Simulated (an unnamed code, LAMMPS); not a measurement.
## How settings change the result for liquid Zn38Se23S15 at 2420 K (76 atoms)

Aim: see how far forces, energy and pressure of liquid Zn38Se23S15 at 2420 K (76 atoms) move when the settings change, and what each change costs. A setting counts as converged where the r.m.s. difference of forces stays under 1 % of the r.m.s. force.

Main program and level: unnamed code; Kohn-Sham DFT, PBE, PAW (set soft_2, large core), plane waves.

### Step 1. The starting structure

The cell holds 76 atoms: 38 Zn, 23 Se and 15 S. Its edges and angles: a = 11.922 Å, b = 11.922 Å, c = 11.922 Å, α = 90.0°, β = 90.0°, γ = 90.0°. 76 atoms (38 Zn, 23 Se, 15 S) placed at random at 4.69 g/cm³, melted at 2500 K for 10 ps at fixed volume with the Stillinger-Weber II-VI potential (Zhou et al., Phys. Rev. B 88, 085309 (2013)). Snapshot at the end of a hold of 5 ps at 2420 K and fixed volume.

What the set-up can't give: The network of bonds at the start is that of the classical potential that made the cell, and needn't be the one that DFT or experiment would give. Only the Γ point is sampled in the main run, in a cell whose shortest periodic width is 12 Å.

### Step 2. How the cell was made

A classical potential supplies the starting structure, since it reaches far longer times than DFT.

This step: classical MD, Stillinger-Weber II-VI potential (Zhou et al., Phys. Rev. B 88, 085309 (2013)) (LAMMPS 22 Jul 2025 - Update 4).

Input file in.lmp:

```
# melt-quench of Zn38Se23S15
units metal
atom_style atomic
boundary p p p
region box block 0 11.9218 0 11.9218 0 11.9218
create_box 3 box
mass 1 65.3800   # Zn
mass 2 78.9710   # Se
mass 3 32.0600   # S
create_atoms 1 random 38 259206 NULL overlap 2.03 maxtry 2000
create_atoms 2 random 23 259213 NULL overlap 2.03 maxtry 2000
create_atoms 3 random 15 259220 NULL overlap 2.03 maxtry 2000
pair_style sw
pair_coeff * * CdTeZnSeHgS0.sw Zn Se S
neigh_modify delay 0 every 1 check yes
thermo_style custom step time temp pe press density
thermo_modify norm yes
timestep 0.001
thermo 100
min_style cg
minimize 1e-4 1e-4 200 2000
reset_timestep 0
velocity all create 2500 259207 mom yes dist gaussian
fix lim all nve/limit 0.05
fix lan all langevin 2500 2500 0.1 259208 zero yes
thermo 500
run 1000 post no
unfix lim
unfix lan
thermo 1666
fix md all nvt temp 2500 2500 0.1
run 10000 post no
unfix md
thermo 1000
fix md all nvt temp 2500 2420 0.1
run 3000 post no
unfix md
compute msd all msd com yes
thermo 1250
fix md all nvt temp 2420 2420 0.1
run 5000 post no
print "== T2420: mean square displacement over the hold $(c_msd[4]:%.2f) A^2"
unfix md
uncompute msd
write_dump all custom T2420.dump id type xs ys zs modify sort id
```

On the command line:

```bash
$ lmp -in in.lmp -log none -nocite
```

Numbers of over 12 decimals in the logs are rounded to 6 here.

Log:

```text
LAMMPS (22 Jul 2025 - Update 4)
Created orthogonal box = (0 0 0) to (11.9218 11.9218 11.9218)
Created 38 atoms
Created 23 atoms
Created 15 atoms
   Step          Time           Temp          PotEng         Press         Density
         0   0              0              0.87228655     613186.15      4.6860124
       100   0.1            0             -2.2801611      16846.774      4.6860124
       128   0.128          0             -2.2982593      16914.251      4.6860124
Minimization stats:
  Stopping criterion = energy tolerance
  Energy initial, next-to-last, final =
     0.872286550930809  -2.29805772909553  -2.29825932244022
  Force two-norm initial, final = 139.98394 0.51306013
  Iterations, force evaluations = 128 205
   Step          Time           Temp          PotEng         Press         Density
         0   0              2500          -2.2982593      32192.005      4.6860124
[... 6 lines left out ...]
      3332   3.332          2371.713      -1.968677       72131.823      4.6860124
      4998   4.998          2535.7999     -1.890942       30208.905      4.6860124
      6664   6.664          2684.4803     -1.9784318      39775.355      4.6860124
      8330   8.33           2193.6109     -1.9621527      28487.353      4.6860124
[... 2 lines left out ...]
   Step          Time           Temp          PotEng         Press         Density
[... 4 lines left out ...]
   Step          Time           Temp          PotEng         Press         Density
[... 2 lines left out ...]
     16250   16.25          2372.1297     -1.9123862      38774.661      4.6860124
     17500   17.5           2332.3158     -1.92515        50806.897      4.6860124
     18750   18.75          2331.8389     -1.9183683      57424.051      4.6860124
     19000   19             2513.3345     -1.8633493      58318.064      4.6860124
== T2420: mean square displacement over the hold 28.71 A^2
```

### Step 3. Plane-wave single point

The first run fixes the reference, at a cutoff of 420 eV.

Input file input.yaml:

```yaml
crystal:
  lattice:
    - [11.9218, 0.0, 0.0]
    - [0.0, 11.9218, 0.0]
    - [0.0, 0.0, 11.9218]
  atoms:
    - { symbol: Zn, position: [0.55565, 0.24581, 0.08135] }
    - { symbol: Zn, position: [0.47567, 0.66526, 0.76571] }
    - { symbol: Zn, position: [0.75563, 0.83552, 0.0696] }
    - { symbol: Zn, position: [0.24698, 0.17974, 0.98182] }
    - { symbol: Zn, position: [0.78625, 0.63085, 0.51357] }
    - { symbol: Zn, position: [0.79404, 0.77198, 0.28578] }
    - { symbol: Zn, position: [0.23439, 0.33762, 0.74005] }
    - { symbol: Zn, position: [0.32823, 0.41598, 0.24759] }
    - { symbol: Zn, position: [0.41062, 0.25366, 0.85684] }
    - { symbol: Zn, position: [0.79517, 0.33508, 0.89387] }
    - { symbol: Zn, position: [0.91613, 0.02761, 0.79052] }
    - { symbol: Zn, position: [0.295, 0.81754, 0.84392] }
    - { symbol: Zn, position: [0.80475, 0.0532, 0.42953] }
    - { symbol: Zn, position: [0.54078, 0.61468, 0.0597] }
    - { symbol: Zn, position: [0.0472, 0.32162, 0.01958] }
    - { symbol: Zn, position: [0.79731, 0.85932, 0.85346] }
    - { symbol: Zn, position: [0.53127, 0.92166, 0.89694] }
    - { symbol: Zn, position: [0.17047, 0.58278, 0.86008] }
    - { symbol: Zn, position: [0.67247, 0.20431, 0.67033] }
    - { symbol: Zn, position: [0.74956, 0.49188, 0.11896] }
    - { symbol: Zn, position: [0.16771, 0.70143, 0.1704] }
    - { symbol: Zn, position: [0.91827, 0.39752, 0.48672] }
    - { symbol: Zn, position: [0.95506, 0.73407, 0.87275] }
    - { symbol: Zn, position: [0.12707, 0.67838, 0.43278] }
    - { symbol: Zn, position: [0.64857, 0.39042, 0.3458] }
    - { symbol: Zn, position: [0.41198, 0.11507, 0.56777] }
    - { symbol: Zn, position: [0.46932, 0.57858, 0.45253] }
    - { symbol: Zn, position: [0.04062, 0.87358, 0.55655] }
    - { symbol: Zn, position: [0.29706, 0.05504, 0.30948] }
    - { symbol: Zn, position: [0.99274, 0.92758, 0.0651] }
    - { symbol: Zn, position: [0.62008, 0.447, 0.74931] }
    - { symbol: Zn, position: [0.36205, 0.47238, 0.56732] }
    - { symbol: Zn, position: [0.95974, 0.2185, 0.22236] }
    - { symbol: Zn, position: [0.59962, 0.89196, 0.61669] }
    - { symbol: Zn, position: [0.1556, 0.0343, 0.74904] }
    - { symbol: Zn, position: [0.31622, 0.02711, 0.08013] }
    - { symbol: Zn, position: [0.27614, 0.83622, 0.4479] }
    - { symbol: Zn, position: [0.09091, 0.29563, 0.54459] }
    - { symbol: Se, position: [0.75077, 0.22181, 0.06952] }
    - { symbol: Se, position: [0.08585, 0.89665, 0.85423] }
    - { symbol: Se, position: [0.34636, 0.71405, 0.00195] }
    - { symbol: Se, position: [0.53721, 0.41826, 0.19319] }
    - { symbol: Se, position: [0.48946, 0.17907, 0.33899] }
    - { symbol: Se, position: [0.45342, 0.91077, 0.37546] }
    - { symbol: Se, position: [0.63005, 0.496, 0.54493] }
    - { symbol: Se, position: [0.08384, 0.22302, 0.80745] }
    - { symbol: Se, position: [0.38426, 0.50277, 0.77896] }
    - { symbol: Se, position: [0.81828, 0.01406, 0.2071] }
    - { symbol: Se, position: [0.78884, 0.58426, 0.80679] }
    - { symbol: Se, position: [0.66726, 0.02044, 0.77815] }
    - { symbol: Se, position: [0.16234, 0.51525, 0.08134] }
    - { symbol: Se, position: [0.0345, 0.53494, 0.29525] }
    - { symbol: Se, position: [0.52148, 0.98924, 0.11923] }
    - { symbol: Se, position: [0.95113, 0.66916, 0.63269] }
    - { symbol: Se, position: [0.93169, 0.44869, 0.96248] }
    - { symbol: Se, position: [0.80464, 0.26244, 0.3828] }
    - { symbol: Se, position: [0.85307, 0.3445, 0.68961] }
    - { symbol: Se, position: [0.38975, 0.66217, 0.26343] }
    - { symbol: Se, position: [0.96613, 0.09898, 0.58769] }
    - { symbol: Se, position: [0.99875, 0.82578, 0.34926] }
    - { symbol: Se, position: [0.18682, 0.88984, 0.15413] }
    - { symbol: S, position: [0.90592, 0.6874, 0.08474] }
    - { symbol: S, position: [0.63984, 0.08342, 0.49766] }
    - { symbol: S, position: [0.15687, 0.17347, 0.3908] }
    - { symbol: S, position: [0.063, 0.47621, 0.71974] }
    - { symbol: S, position: [0.21448, 0.43201, 0.43961] }
    - { symbol: S, position: [0.82181, 0.55203, 0.32462] }
    - { symbol: S, position: [0.59446, 0.78895, 0.21754] }
    - { symbol: S, position: [0.48831, 0.2857, 0.67147] }
    - { symbol: S, position: [0.27888, 0.25424, 0.18352] }
    - { symbol: S, position: [0.22624, 0.99291, 0.54671] }
    - { symbol: S, position: [0.62206, 0.7177, 0.89653] }
    - { symbol: S, position: [0.46558, 0.74178, 0.58541] }
    - { symbol: S, position: [0.34871, 0.01236, 0.84219] }
    - { symbol: S, position: [0.74306, 0.84929, 0.478] }
    - { symbol: S, position: [0.22067, 0.69497, 0.67688] }
kpoints:
  mp_grid: { grid: [1, 1, 1] }
hamiltonian:
  xc: pbe
  pseudopotentials: { kind: paw, core: large }
scf:
  occupations: { method: gaussian, width: 0.025 }
output:
  forces: true
  stress: true
  populations: intrinsic
  dos:
    method: { smearing: { sigma: 0.15 } }
    de: 0.1
    projected: { site_lists: { S: [S], Se: [Se], Zn: [Zn] } }
  eigenvalues: true
  write_density: true
  write_potential: true
  volumetric_format: npy
  elf: true
```

On the command line:

```bash
$ dft run input.yaml --threads 8 --pin off --max-ram 15872MiB --backend cpu --events-out ev --progress --plain --runs-dir out
```

Log:

```text
Engine: dft, aarch64-unknown-linux-gnu
Pseudopotentials: kind: paw
Pseudopotential: Zn, paw, valence charge 12, recommended cutoff 420 eV (normal), Zn.paw
Pseudopotential: Se, paw, valence charge 6, recommended cutoff 420 eV (normal), Se.paw#standard-large-core
Pseudopotential: S, paw, valence charge 6, recommended cutoff 420 eV (normal), S.paw
[... 5 lines on functional and potentials left out ...]
Crystal: 76 atoms, lattice volume = 1694.437 Å³
Basis set: ecut = 420 eV, 33059 PW (Γ), exchange–correlation on 160×160×160 points (8 copies of the dense FFT grid, shifted against one another)
Bands: 418, of which v1, the nominal top of the filled ones, is band 342 counted from 1 (341 counted from 0)
Symmetry: 1 space group operations
Space group: P1 (ITA 1), of the structure as read, at distance tolerance 1.2e-4 Å
k-points: 1
[... 7 lines on functional and potentials left out ...]
Initial density: superposition of atomic densities (chi_scale 0.1, normalization cell, long waves kept (reshape's long-wave potential 0.63 eV rms))
Initial wavefunctions: pseudopotential atomic-orbital guess
Functional: x = pbe(κ = 0.804, μ = 0.219515), c = pbe(β = 0.066725)
SCF iter   1: F=—  HF=-198963.532718 eV  |F-HF|=—  |Δ(HF+E_count)|=         —  Δρ=4.22e-2  dr2=1.28e2  ethr=3.10e-3  ⟨swp⟩=9.0  Hψ=2189  notcnv=0  defer=13
preconditioner: auto → LDOS  [metal: Δε(μ)=0.024 eV  Ē_g=9.629 eV  σ=0.025 eV  W_gap=0.50  n_scr=364 (ndim 8)  ℏωp=23.6 eV  f_vac=0.021  D(μ)=72.23/eV (n_scr^D=618)  β→1.0]
SCF iter   2: F=—  HF=-198957.850624 eV  |F-HF|=—  |Δ(HF+E_count)|=    5.68e0  Δρ=3.98e-2  dr2=3.18e1  ethr=3.10e-3  ⟨swp⟩=3.0  Hψ=840  notcnv=0  defer=65
SCF iter   3: F=—  HF=-198950.219306 eV  |F-HF|=—  |Δ(HF+E_count)|=    7.63e0  Δρ=1.22e-2  dr2=2.87e0  ethr=3.10e-3  ⟨swp⟩=2.0  Hψ=796  notcnv=0  defer=65
SCF iter   4: F=—  HF=-198949.584227 eV  |F-HF|=—  |Δ(HF+E_count)|=   6.35e-1  Δρ=5.53e-3  dr2=7.09e-1  ethr=4.20e-4  ⟨swp⟩=3.0  Hψ=801  notcnv=0  defer=65
SCF iter   5: F=—  HF=-198949.465400 eV  |F-HF|=—  |Δ(HF+E_count)|=   1.19e-1  Δρ=2.30e-3  dr2=2.39e-1  ethr=1.04e-4  ⟨swp⟩=2.0  Hψ=668  notcnv=0  defer=65
SCF iter   6: F=—  HF=-198949.448931 eV  |F-HF|=—  |Δ(HF+E_count)|=   1.65e-2  Δρ=1.68e-3  dr2=1.12e-1  ethr=3.50e-5  ⟨swp⟩=2.0  Hψ=664  notcnv=0  defer=65
SCF iter   7: F=—  HF=-198949.438407 eV  |F-HF|=—  |Δ(HF+E_count)|=   1.05e-2  Δρ=1.00e-3  dr2=5.20e-2  ethr=1.64e-5  ⟨swp⟩=2.0  Hψ=662  notcnv=0  defer=65
SCF iter   8: F=—  HF=-198949.433623 eV  |F-HF|=—  |Δ(HF+E_count)|=   4.78e-3  Δρ=6.47e-4  dr2=1.90e-2  ethr=7.60e-6  ⟨swp⟩=2.0  Hψ=785  notcnv=0  defer=65
SCF iter   9: F=—  HF=-198949.431941 eV  |F-HF|=—  |Δ(HF+E_count)|=   1.68e-3  Δρ=4.09e-4  dr2=6.65e-3  ethr=2.78e-6  ⟨swp⟩=3.0  Hψ=669  notcnv=0  defer=65
SCF iter  10: F=—  HF=-198949.431390 eV  |F-HF|=—  |Δ(HF+E_count)|=   5.51e-4  Δρ=2.76e-4  dr2=3.29e-3  ethr=9.73e-7  ⟨swp⟩=2.0  Hψ=533  notcnv=0  defer=65
[...]
SCF iter  12: F=—  HF=-198949.430961 eV  |F-HF|=—  |Δ(HF+E_count)|=   1.28e-4  Δρ=9.34e-5  dr2=3.88e-4  ethr=1.79e-7  ⟨swp⟩=2.0  Hψ=501  notcnv=0  defer=65
SCF iter  13: F=—  HF=-198949.430919 eV  |F-HF|=—  |Δ(HF+E_count)|=   4.22e-5  Δρ=6.49e-5  dr2=1.60e-4  ethr=5.68e-8  ⟨swp⟩=2.0  Hψ=654  notcnv=0  defer=65
SCF iter  14: F=—  HF=-198949.430869 eV  |F-HF|=—  |Δ(HF+E_count)|=   4.96e-5  Δρ=3.82e-5  dr2=5.92e-5  ethr=2.34e-8  ⟨swp⟩=2.0  Hψ=669  notcnv=0  defer=65
SCF iter  15: F=—  HF=-198949.430996 eV  |F-HF|=—  |Δ(HF+E_count)|=   1.26e-4  Δρ=2.35e-5  dr2=2.28e-5  ethr=8.65e-9  ⟨swp⟩=2.0  Hψ=641  notcnv=0  defer=65
SCF iter  16: F=—  HF=-198949.430994 eV  |F-HF|=—  |Δ(HF+E_count)|=   1.78e-6  Δρ=1.71e-5  dr2=1.24e-5  ethr=3.34e-9  ⟨swp⟩=3.0  Hψ=655  notcnv=0  defer=65
SCF iter  17: F=—  HF=-198949.430993 eV  |F-HF|=—  |Δ(HF+E_count)|=   9.64e-7  Δρ=1.10e-5  dr2=6.01e-6  ethr=1.81e-9  ⟨swp⟩=2.0  Hψ=653  notcnv=0  defer=65
SCF iter  18: F=—  HF=-198949.430993 eV  |F-HF|=—  |Δ(HF+E_count)|=   3.44e-7  Δρ=7.51e-6  dr2=2.66e-6  ethr=8.78e-10  ⟨swp⟩=2.0  Hψ=654  notcnv=0  defer=65
SCF iter  19: F=—  HF=-198949.430992 eV  |F-HF|=—  |Δ(HF+E_count)|=   1.49e-7  Δρ=5.12e-6  dr2=1.29e-6  ethr=3.89e-10  ⟨swp⟩=2.0  Hψ=653  notcnv=0  defer=65
SCF iter  20: F=—  HF=-198949.430992 eV  |F-HF|=—  |Δ(HF+E_count)|=   6.27e-8  Δρ=2.82e-6  dr2=3.45e-7  ethr=1.89e-10  ⟨swp⟩=2.0  Hψ=657  notcnv=0  defer=65
SCF iter  21: F=-198949.430992 eV  HF=-198949.430992 eV  |F-HF|=8.52e-8  |Δ(HF+E_count)|=   3.57e-8  Δρ=1.57e-6  dr2=9.23e-8  ethr=1.46e-11  ⟨swp⟩=18.0  Hψ=4431  notcnv=0
SCF 1 converged in 21 iterations: F = -198949.430992 eV  dr2 = 9.23e-8
  greatest PAW one-centre occupation: 0.987 electrons in one spin orbital (limit 2), on the Zn atom at site 19 (counted from 0), in its partial waves of l = 2
SCF converged after 21 iterations
Free energy (F): -198949.430992 eV
Harris-Foulkes:  -198949.430992 eV  (|F-HF|=8.52e-8)
Internal energy: -198949.400954 eV  (E = F + TS)
E sigma→0 (E₀):  -198949.415973 eV
Entropy (-TS):   -0.030038 eV (-0.395 meV/atom)
Fermi energy:    6.024870 eV
--- Per-component energies (eV) ---
  E_band       = -170.517630
  E_kinetic    = 8801.127687
  E_local      = -81876.952721  (includes V_loc(G=0)·N_el)
  E_nonlocal   = 25020.295551
  E_hartree    = 34175.563532
  E_xc         = -10974.698153
  E_vxc        = -5064.931440  (∫ρ·V_xc dr)
  E_paw        = -129194.918055  (= ΣΔE_a)
  E_vpaw       = -15401.183960  (= ΣTr[D̂ρ^β])
  E_aug_tail   = -0.013769  (compensation charges beyond the density's cutoff)
  E_ewald      = -44899.805026
  E_smearing   = -0.030038  (= −TS)
  E_closure    = 0.000000  (closes the sum)
  Σ components = -198949.430992   (vs F -198949.430992, Δ=0.00e0)
--- Forces (eV/Å), atoms counted from 1 ---
  atom   1  Zn    -0.59844417    -1.02042143    -0.23012455
  atom   2  Zn     0.83000957     1.75873097    -0.32303367
  atom   3  Zn     0.07216365    -0.52663044     0.71504385
  atom   4  Zn    -0.14347243     1.35658457    -0.59053838
  atom   5  Zn    -0.07090678     0.85621198    -0.01895676
  atom   6  Zn    -0.35841234     0.03066120     0.36193918
  atom   7  Zn    -0.30245323     0.92551181    -0.04245405
  atom   8  Zn    -0.31887580     1.64817762     0.77606465
  atom   9  Zn     0.09745631    -0.12935408     0.21276081
  atom  10  Zn    -1.07494894    -0.98565995    -0.31629246
  atom  11  Zn     0.01792032     0.31792001    -0.84071619
  atom  12  Zn    -0.40989405     0.15729593    -0.97485264
  atom  13  Zn     1.41980326    -0.72719886    -0.17584445
  atom  14  Zn    -0.23852200     1.10197919     0.52471676
[...]
atom  75  S      0.33044263    -0.88041912     0.38026854
  atom  76  S     -0.38411516     0.60296188     1.11479706
  max |Σ_I F_I| component: 2.26e-5 eV/Å
--- Stress (GPa, compression-positive) ---
       -0.722100      -0.417320      -0.649706
       -0.417320       0.234589      -0.964196
       -0.649705      -0.964196      -2.773228
  P = ⅓ Tr σ = -1.0869 GPa (-10.869 kbar)
--- Band table (eV) ---
  k-point 0: bands = ["-8.1015", "-7.9855", "-7.8504", "-7.7156", [... 402 levels ...], "10.7001", "10.7968", "10.8703", "10.9103", "10.9254", "10.9380", "11.0864", "11.1176", "11.2018", "11.2350", "11.3436", "11.3615"]
--- intrinsic populations: 76 sites ---
  site symbol       q [e]
     0     Zn     11.0452
     1     Zn     10.8534
     2     Zn     11.0525
[...]
75      S      7.0277
  spilling = 0.000000 (of n_electrons = 684.000000)
```

Run time: 30 s. Hardware: 8 threads of Arm Neoverse V1, shared host; peak memory 2.3 GiB; 3.7 min of CPU time.

Reading the cycles: dr2 is the Hartree energy of the density residual (eV), the measure of convergence; HF is the Harris–Foulkes estimate of the energy, which meets the free energy F at convergence.

The program notes that potentials were chosen by core size.

Numbers from this run:

```yaml
free_energy: -198949.4310 eV
free_energy_per_atom: -2617.7557 eV/atom
scf_cycles: 21
pressure: -1.087 GPa
r_m_s_force_component: 0.8115 eV/Å
longest_force: 3.277 eV/Å
fermi_energy: 6.025 eV
levels_partly_filled_by_over_2_per_cent: 4
```

The r.m.s. force component of 0.81 eV/Å and the pressure of -1.1 GPa set the scale for the differences below.

### Step 4. Functional PBEsol

PBEsol restores the gradient expansion of exchange for slowly varying densities and usually gives shorter bonds in solids than PBE.

This step: Kohn-Sham DFT, PBEsol, PAW (set soft_2, large core), plane waves (unnamed code).

input.yaml, the sections that differ from step 3:

```yaml
hamiltonian:
  xc: pbesol
  pseudopotentials: { kind: paw, core: large }
output:
  forces: true
  stress: true
  populations: true
  dos:
    method: { smearing: { sigma: 0.1 } }
    de: 0.1
    projected: { site_lists: { S: [S], Se: [Se], Zn: [Zn] } }
  eigenvalues: true
# crystal, kpoints, scf: as in step 3
```

Log:

```text
[...]
Crystal: 76 atoms, lattice volume = 1694.437 Å³
Basis set: ecut = 420 eV, 33059 PW (Γ), exchange–correlation on 160×160×160 points (8 copies of the dense FFT grid, shifted against one another)
Bands: 418, of which v1, the nominal top of the filled ones, is band 342 counted from 1 (341 counted from 0)
Symmetry: 1 space group operations
[...]
k-points: 1
[...]
SCF iter   1: F=—  HF=-196222.515880 eV  |F-HF|=—  |Δ(HF+E_count)|=         —  Δρ=4.11e-2  dr2=1.32e2  ethr=3.10e-3  ⟨swp⟩=9.0  Hψ=2189  notcnv=0  defer=14
[...]
SCF iter  20: F=—  HF=-196207.868227 eV  |F-HF|=—  |Δ(HF+E_count)|=   3.34e-8  Δρ=2.08e-6  dr2=1.51e-7  ethr=6.88e-11  ⟨swp⟩=2.0  Hψ=658  notcnv=0  defer=63
SCF iter  21: F=-196207.868227 eV  HF=-196207.868227 eV  |F-HF|=4.64e-8  |Δ(HF+E_count)|=   1.97e-8  Δρ=1.11e-6  dr2=5.00e-8  ethr=1.46e-11  ⟨swp⟩=14.0  Hψ=2479  notcnv=0
SCF 1 converged in 21 iterations: F = -196207.868227 eV  dr2 = 5.00e-8
[...]
SCF converged after 21 iterations
Free energy (F): -196207.868227 eV
[...]
Internal energy: -196207.839005 eV  (E = F + TS)
E sigma→0 (E₀):  -196207.853616 eV
Entropy (-TS):   -0.029222 eV (-0.384 meV/atom)
Fermi energy:    5.882202 eV
[...]
Σ components = -196207.868227   (vs F -196207.868227, Δ=0.00e0)
--- Forces (eV/Å), atoms counted from 1 ---
  atom   1  Zn    -0.47240374    -0.95336816    -0.12337066
  atom   2  Zn     0.77612141     1.66417112    -0.32208272
  atom   3  Zn     0.12123284    -0.57185813     0.73838432
  atom   4  Zn    -0.05423455     1.27065140    -0.56024589
[...]
atom  76  S     -0.38116641     0.55180225     1.19050644
  max |Σ_I F_I| component: 1.15e-5 eV/Å
--- Stress (GPa, compression-positive) ---
       -3.887877      -0.470050      -0.640279
       -0.470050      -2.910773      -0.888664
       -0.640279      -0.888664      -5.809966
  P = ⅓ Tr σ = -4.2029 GPa (-42.029 kbar)
--- Band table (eV) ---
[...]
--- Löwdin populations: 76 sites ---
  site symbol       q [e]
     0     Zn     11.0029
     1     Zn     10.8323
     2     Zn     11.0242
[...]
75      S      6.7739
  spilling = 0.013793 (of n_electrons = 684.000000)
```

The job ended after 28 s (8 threads; peak memory 2.3 GiB).

Forces differ from the reference by 60 meV/Å r.m.s., 7.5 % of their size; the pressure by -3.1 GPa.

[end of part 1 of 3]

[Logs are printed without paths, hosts, clocks, repeated set-up lines and the standing remarks that a program may print on its own settings, such as how far it seeks lower states.]

[Hosts, paths, dates, database ids (printed as entryN), source tags and the programs' standing remarks are cut or masked in the printed files.]
